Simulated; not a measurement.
**Zn_Al (0) in a 96-atom cell of AlN (P6_3mc)**

Wanted: the geometry of Zn_Al at charge 0 in AlN (P6_3mc), and the states that it brings. We take a cell of 96 host atoms with 1 Al taken out and 1 Zn put in.

Calculated with an electronic-structure code; plane-wave PAW DFT, PBE; relaxation and single points of a defect supercell.

Report form: the programs' logs are mostly left out.

## 1. Starting point

The cell holds 96 atoms: 47 Al, 48 N and 1 Zn. Its edges and angles: a = 10.844 Å, b = 10.844 Å, c = 10.036 Å, α = 90.0°, β = 90.0°, γ = 120.0°. It derives from AlN (space group P6_3mc). Nearest the centre at fractional (0.667, 0.667, 0.500): Zn77 at 0.00 Å, N82 at 1.90 Å, N84 at 1.90 Å, N83 at 1.90 Å, N92 at 1.91 Å, Al73 at 3.09 Å, Al75 at 3.09 Å, Al74 at 3.09 Å.

Known beforehand: the electronic dielectric constant, (4.48, 4.48, 4.70), and the static one, (8.29, 8.29, 9.84), from a response run on this crystal (DFPT, PBE) at that run's own cell.

The cell's shortest repeat is 10.0 Å.

Spin is on, and the cell's moment is fixed at 1 μB.

## 2. Relaxation, PBE

Each atom starts 0.05 Å or so off its site in a random direction: a symmetric start keeps its symmetry, and would miss off-centre moves and Jahn–Teller distortions. Forces are taken at the zone centre alone. The electron count is odd, so at least one spin is unpaired; this run locks the moment at 1 μB.

Input file q0_M1.relax_smeared/input.yaml:

```yaml
crystal:
  lattice:
    - [4.69544249, 2.71091498, 0.0]
    - [-4.69544249, 2.71091498, 0.0]
    - [0.0, 0.0, 5.01779134]
  atoms:
    - { symbol: Al, position: [0.0, 0.33333333, 0.50021897] }
    - { symbol: Al, position: [0.33333333, 0.0, 0.50021897] }
    - { symbol: Al, position: [0.66666667, 0.66666667, 0.50021897] }
    - { symbol: Al, position: [0.0, 0.66666667, 1.00021896] }
    - { symbol: Al, position: [0.33333333, 0.33333333, 1.00021896] }
    - { symbol: Al, position: [0.66666667, 0.0, 1.00021896] }
    - { symbol: "N", position: [0.0, 0.66666667, 0.38177103] }
    - { symbol: "N", position: [0.33333333, 0.33333333, 0.38177103] }
    - { symbol: "N", position: [0.66666667, 0.0, 0.38177103] }
    - { symbol: "N", position: [0.0, 0.33333333, 0.88177103] }
    - { symbol: "N", position: [0.33333333, 0.0, 0.88177103] }
    - { symbol: "N", position: [0.66666667, 0.66666667, 0.88177103] }
  supercell: [2, 2, 2]
  defects: [{ substitution: { at: 76, symbol: Zn } }]
basis:
  ecutwfc: 420
  xc_grid: 2
hamiltonian:
  xc: pbe
kpoints:
  mp_grid: { grid: [1, 1, 1] }
magnetization:
  spin_polarized: true
  initial_magnetization: 1
  spin_locking: { lock_magnetization: hard }
scf:
  occupations: { method: fermi_dirac, width: 0.01 }
  max_iter: 100
output:
  forces: true
  charged_corrections: { epsilon: [4.48, 4.48, 4.7], static_epsilon: [8.29, 8.29, 9.84] }
relax:
  f_tol: 0.01
  max_steps: 80
  random_displacement: { amplitude: 0.05, seed: 2979 }
checkpoint:
  write: "../q0_M1.relax_smeared.run"
  compress: false
  write_wavefunctions: true
  write_every: 100000
```

Command:

```
dft run input.yaml --threads 4 --pin off --max-ram 9420MiB --backend cpu --events-out ev --progress --plain --runs-dir out
```

It took 3.4 min on 4 threads of Arm Neoverse N1, shared host; peak memory 2 GiB; 13 min of CPU time.

The steps of the relaxation:

| step | energy less that of the first step (eV) | largest force component (eV/Å) |
| --- | --- | --- |
| 1 | 0.0000 | 2.9056 |
| 2 | -1.9193 | 1.6315 |
| 3 | -2.6475 | 0.9452 |
| 4 | -2.7532 | 0.4175 |
| 5 | -2.7682 | 0.1375 |
| 6 | -2.7709 | 0.0120 |
| 7 | -2.7709 | 0.0038 |

The atoms that moved most (Å, from the sites as typed, ahead of the random displacement, the mean shift of all atoms taken out):

| atom | dx | dy | dz | length |
| --- | --- | --- | --- | --- |
| N92 | 0.000 | 0.000 | 0.142 | 0.142 |
| N82 | -0.094 | -0.054 | -0.018 | 0.110 |
| N83 | 0.094 | -0.054 | -0.018 | 0.110 |
| N84 | 0.000 | 0.108 | -0.018 | 0.110 |
| Zn77 | 0.000 | 0.000 | -0.028 | 0.028 |
| Al85 | -0.021 | -0.012 | -0.003 | 0.025 |
| Al87 | 0.000 | 0.025 | -0.003 | 0.025 |
| Al86 | 0.021 | -0.012 | -0.003 | 0.025 |

The largest force component ends at 0.0038 eV/Å, within the tolerance of 0.01 eV/Å. The energy fell by 2.77 eV, counted from the randomly displaced start.

Neighbours of Zn77 at the end:

| atom | distance (Å) |
| --- | --- |
| N83 | 2.003 |
| N84 | 2.003 |
| N82 | 2.003 |
| N92 | 2.084 |
| Al73 | 3.068 |
| Al74 | 3.068 |
| Al75 | 3.068 |
| N80 | 3.079 |
| Al86 | 3.127 |
| Al87 | 3.127 |
| Al85 | 3.127 |

## 3. Single point on the relaxed structure

This run also reports how far each state near the gap is spread, and the spin density at the nuclei.

Input file q0_M1.point/input.yaml:

```yaml
crystal:
  checkpoint: "../q0_M1.relax_smeared.run"
  host: checkpoint
basis:
  ecutwfc: 420
  xc_grid: 2
hamiltonian:
  xc: pbe
kpoints:
  mp_grid: { grid: [1, 1, 1] }
magnetization:
  spin_polarized: true
  initial_magnetization: 1
  spin_locking: { lock_magnetization: hard }
scf:
  occupations: { method: fermi_dirac, width: 0.01 }
  max_iter: 100
output:
  forces: true
  eigenvalues: true
  charged_corrections:
    epsilon: [4.48, 4.48, 4.7]
    static_epsilon: [8.29, 8.29, 9.84]
    defect_position: [0.666667, 0.666667, 0.500109]
  eigenstates: { localisation: true }
  populations: true
  efg: {}
  band_densities: [{ bands: [v1, v1] }, { bands: [c1, c1] }]
  write_density: true
  write_potential: true
  volumetric_format: npy
checkpoint:
  read: "../q0_M1.relax_smeared.run"
  write: "../q0_M1.point.run"
  compress: false
  write_wavefunctions: false
  write_every: 100000
```

Run time: 50 s. Hardware: 4 threads; peak memory 1.9 GiB.

From eigenstates.tsv, first k-point; energies on the run's zero. The participation number counts the atoms that a state is spread over, of 96; bands count from 0.

| spin | band | energy (eV) | occupation | participation | largest share on | share |
| --- | --- | --- | --- | --- | --- | --- |
| down | 190 | 6.480 | 1.00 | 34.0 | N84 | 0.07 |
| down | 191 | 6.649 | 1.00 | 47.5 | N83 | 0.05 |
| down | 192 | 6.649 | 1.00 | 47.5 | N82 | 0.05 |
| down | 193 | 6.791 | 1.00 | 30.6 | N92 | 0.13 |
| down | 194 | 7.052 | 1.00 | 11.1 | N83 | 0.23 |
| down | 195 | 7.052 | 1.00 | 11.1 | N82 | 0.19 |
| down | 196 | 7.215 | 0.00 | 13.1 | N92 | 0.23 |
| down | 197 | 11.022 | 0.00 | 94.9 | Zn77 | 0.01 |
| down | 198 | 12.072 | 0.00 | 85.6 | Al89 | 0.02 |
| down | 199 | 12.072 | 0.00 | 85.6 | Al53 | 0.02 |
| down | 200 | 12.222 | 0.00 | 69.9 | Al85 | 0.03 |
| up | 191 | 6.603 | 1.00 | 15.4 | N92 | 0.21 |
| up | 192 | 6.628 | 1.00 | 45.4 | N83 | 0.05 |
| up | 193 | 6.628 | 1.00 | 45.4 | N84 | 0.06 |
| up | 194 | 7.009 | 1.00 | 12.1 | N83 | 0.21 |
| up | 195 | 7.009 | 1.00 | 12.1 | N82 | 0.18 |
| up | 196 | 7.017 | 1.00 | 45.8 | N92 | 0.07 |
| up | 197 | 11.011 | 0.00 | 94.9 | Zn77 | 0.01 |
| up | 198 | 12.072 | 0.00 | 85.6 | Al89 | 0.02 |
| up | 199 | 12.072 | 0.00 | 85.6 | Al53 | 0.02 |
| up | 200 | 12.215 | 0.00 | 69.9 | Al85 | 0.03 |
| up | 201 | 12.246 | 0.00 | 72.5 | Al3 | 0.02 |

Under PBE at the zone centre alone, the highest filled state is spin down, spread over 11 of 96 atoms, and the lowest empty one, 0.16 eV above it, is spin down, spread over 13 of 96 atoms.

Valence electrons by atom (Löwdin), nearest atoms first, with the excess over far atoms of the same element, which can also hold differences between inequivalent host sites (the log counts sites from 0):

| atom | distance from the centre (Å) | electrons | excess |
| --- | --- | --- | --- |
| Zn77 | 0.03 | 10.482 | - |
| N84 | 2.01 | 6.109 | 0.083 |
| N83 | 2.01 | 6.109 | 0.083 |
| N82 | 2.01 | 6.109 | 0.083 |
| N92 | 2.05 | 5.999 | -0.026 |
| Al75 | 3.09 | 1.931 | 0.022 |
| Al74 | 3.09 | 1.931 | 0.022 |
| Al73 | 3.09 | 1.931 | 0.022 |

The largest moments in the atoms' spheres: N92 0.20, N83 0.05, N84 0.05, N82 0.05, Zn77 0.05, N96 0.03 μB.

Isotropic hyperfine couplings from the contact spin densities (Fermi contact term with core polarisation, no dipolar part), the largest:

| atom | isotope | distance from the centre (Å) | contact spin density (e/Å³) | A (MHz) |
| --- | --- | --- | --- | --- |
| Zn77 | 67Zn | 0.03 | -0.536 | -22.2 |
| Al85 | 27Al | 3.10 | -0.0698 | -12.0 |
| Al86 | 27Al | 3.10 | -0.0698 | -12.0 |
| Al87 | 27Al | 3.10 | -0.0698 | -12.0 |
| N92 | 14N | 2.05 | 0.164 | 7.9 |
| Al40 | 27Al | 5.91 | -0.0231 | -4.0 |
| Al42 | 27Al | 5.91 | -0.0231 | -4.0 |
| Al64 | 27Al | 5.91 | -0.0231 | -4.0 |
| Al66 | 27Al | 5.91 | -0.0231 | -4.0 |
| Al88 | 27Al | 5.91 | -0.0231 | -4.0 |

Spin density in the ac plane at fractional y = 0.667, through the centre, with atoms of Al and N and Zn within 0.45 Å of it.

Ten even steps from '0' (0.00 e/Å³) to '9' (0.36 e/Å³), each cell a mean:
```
000000000000001000000000000000
000000000000000100000000000000
000000000000000100000000000000
000000000000000000000000000000
000000000000000000011000000000
000000000000000000146200000000
000000000000000000036100000000
000000000000000000169300000000
000000000000000000134200000000
000000000000000000000000000000
000000000000000000000000000000
000000000000000000024100000000
000000000000001200013000000000
000000000000001100001000000000
000000000000001100000000000000
000000000000000000000000000000
000000000000000000000000000000
000000000000000000000000000000
000000000000000000000000000000
000000000000000000000000000000
000000000000000000000000000000
000000000000000000000000000000
000000000000000000000000000000
000000000000000000000000000000
```
Columns run along a (10.8 Å), rows up along c (10.0 Å). Atoms in or near the plane, at fractional coordinates: Al at (0.00, 0.25), Al at (0.17, 0.50), N at (0.17, 0.19), N at (0.00, 0.44), Al at (0.00, 0.75), Al at (0.17, 0.00), N at (0.17, 0.69), N at (0.00, 0.94), Al at (0.50, 0.25), Zn at (0.67, 0.50), N at (0.67, 0.19), N at (0.49, 0.44), Al at (0.50, 0.75), Al at (0.67, 0.00) and more.

Electrostatic potential energy in the ac plane at fractional y = 0.667, through the centre, with atoms of Al and N and Zn within 0.45 Å of it. With pseudopotentials it is smooth inside the atoms' cores, unlike the true potential.

Values in eV, 13 rows by 16 columns, each cell a mean:
```
-35  -2  -5  -5   6  11  10 -24 -36  -2  -5  -5   6  11   9 -23
 -9   8   6   7  10  11  10  -3  -8   8   6   7  10  11  10  -2
 -4   2   9  10  10  10   5  -5  -4   3   6   8  10  10   5  -5
 -3  -3 -29 -15  10  10   4  -5  -3  -3 -35 -20  10  10   4  -5
  2   6 -19  -8  11  11  10   4   2   7 -11  -2  11  11  10   4
 10   4  -4  -3   7  10  10  10  10   5 -12  -7   9  11  10  10
-16  -3  -1  -5   4  10   9 -11 -11  -4 -32 -24   6  10  10  -8
-28   3  -2   0   9  11  10 -25 -24   6  -6  -1  10  11  10 -18
 -2   6  10  10  10  11   9  -1  -2   7  10  10  10  11   8   0
 -1  -1  -5   2   9  10   4  -4  -1  -1  -4   2  10  10   3  -4
 -4   0 -37 -21  10  11   8  -3  -4   0 -37 -21  10  11   8  -3
  9   8  -3   1  10  11  10   9   9   8  -3   2  10  11  10   9
  5   0  -2  -5   5  10  10   7   5   0  -3  -5   5  10   9   7
```
Columns run along a (10.8 Å; values clipped at the 3rd and 97th percentile), rows up along c (10.0 Å). Atoms in or near the plane, at fractional coordinates: Al at (0.00, 0.25), Al at (0.17, 0.50), N at (0.17, 0.19), N at (0.00, 0.44), Al at (0.00, 0.75), Al at (0.17, 0.00), N at (0.17, 0.69), N at (0.00, 0.94), Al at (0.50, 0.25), Zn at (0.67, 0.50), N at (0.67, 0.19), N at (0.49, 0.44), Al at (0.50, 0.75), Al at (0.67, 0.00) and more.

Valence density in the ac plane at fractional y = 0.667, through the centre, with atoms of Al and N and Zn within 0.45 Å of it. It is the smooth field of the valence electrons, not physical close to the nuclei.

Ten steps, logarithmic in the rise over the least value, from '_' (0 e/Å³) to '@' (24 e/Å³), each cell a mean:
```
++==--..________________..--++++==--..________________..--++
++++--..________________..==++++++--..________________..--++
==--::..________________..::====--::..________________..::==
::::..____________________..::::::..____________________..::
..............__________________............________________
____..::----::..__________________..--====--::______________
____::==++++==::..________________::==++++++--..____________
__..::==++++++::..______________..::--++++==::..____________
____..::====--::__________________..::----::..______________
______..::::::..____________________..::::....______________
........__________________..........::++**==..____________..
----::..________________..::----::::==%%@@##::________..::--
++==--..________________::==++++==::==%%@@**::________..--++
++++--..________________::==++++==::::--==::..________..--++
==--::..________________..--====--........____________..::==
::::..____________________..::::::..____________________..::
____..........____________________..........________________
____..::----::..__________________..::----::..______________
____::==++++==::..________________::==++++==::..____________
__..::==++++++::..______________..::==++++++--..____________
____..--====--::__________________..--====--::______________
______..::::::..____________________..::::::..______________
........____________________..........____________________..
--::::..________________..::------::..________________..::--
```
Columns run along a (10.8 Å), rows up along c (10.0 Å). Atoms in or near the plane, at fractional coordinates: Al at (0.00, 0.25), Al at (0.17, 0.50), N at (0.17, 0.19), N at (0.00, 0.44), Al at (0.00, 0.75), Al at (0.17, 0.00), N at (0.17, 0.69), N at (0.00, 0.94), Al at (0.50, 0.25), Zn at (0.67, 0.50), N at (0.67, 0.19), N at (0.49, 0.44), Al at (0.50, 0.75), Al at (0.67, 0.00) and more.

(Part 1 of 2 ends here.)

[Logs are printed without paths, hosts, clocks, repeated set-up lines and the standing remarks that a program may print on its own settings, such as how far it seeks lower states.]

[Hosts, paths, dates, database ids (printed as entryN), source tags and the programs' standing remarks are cut or masked in the printed files.]

[A defect's name tells the site on which it was built; relaxed atoms can leave that site.]

[For some hosts the program warned that the k-mesh of the response run may be too coarse for force constants and the static dielectric constant; such warnings are not shown here.]
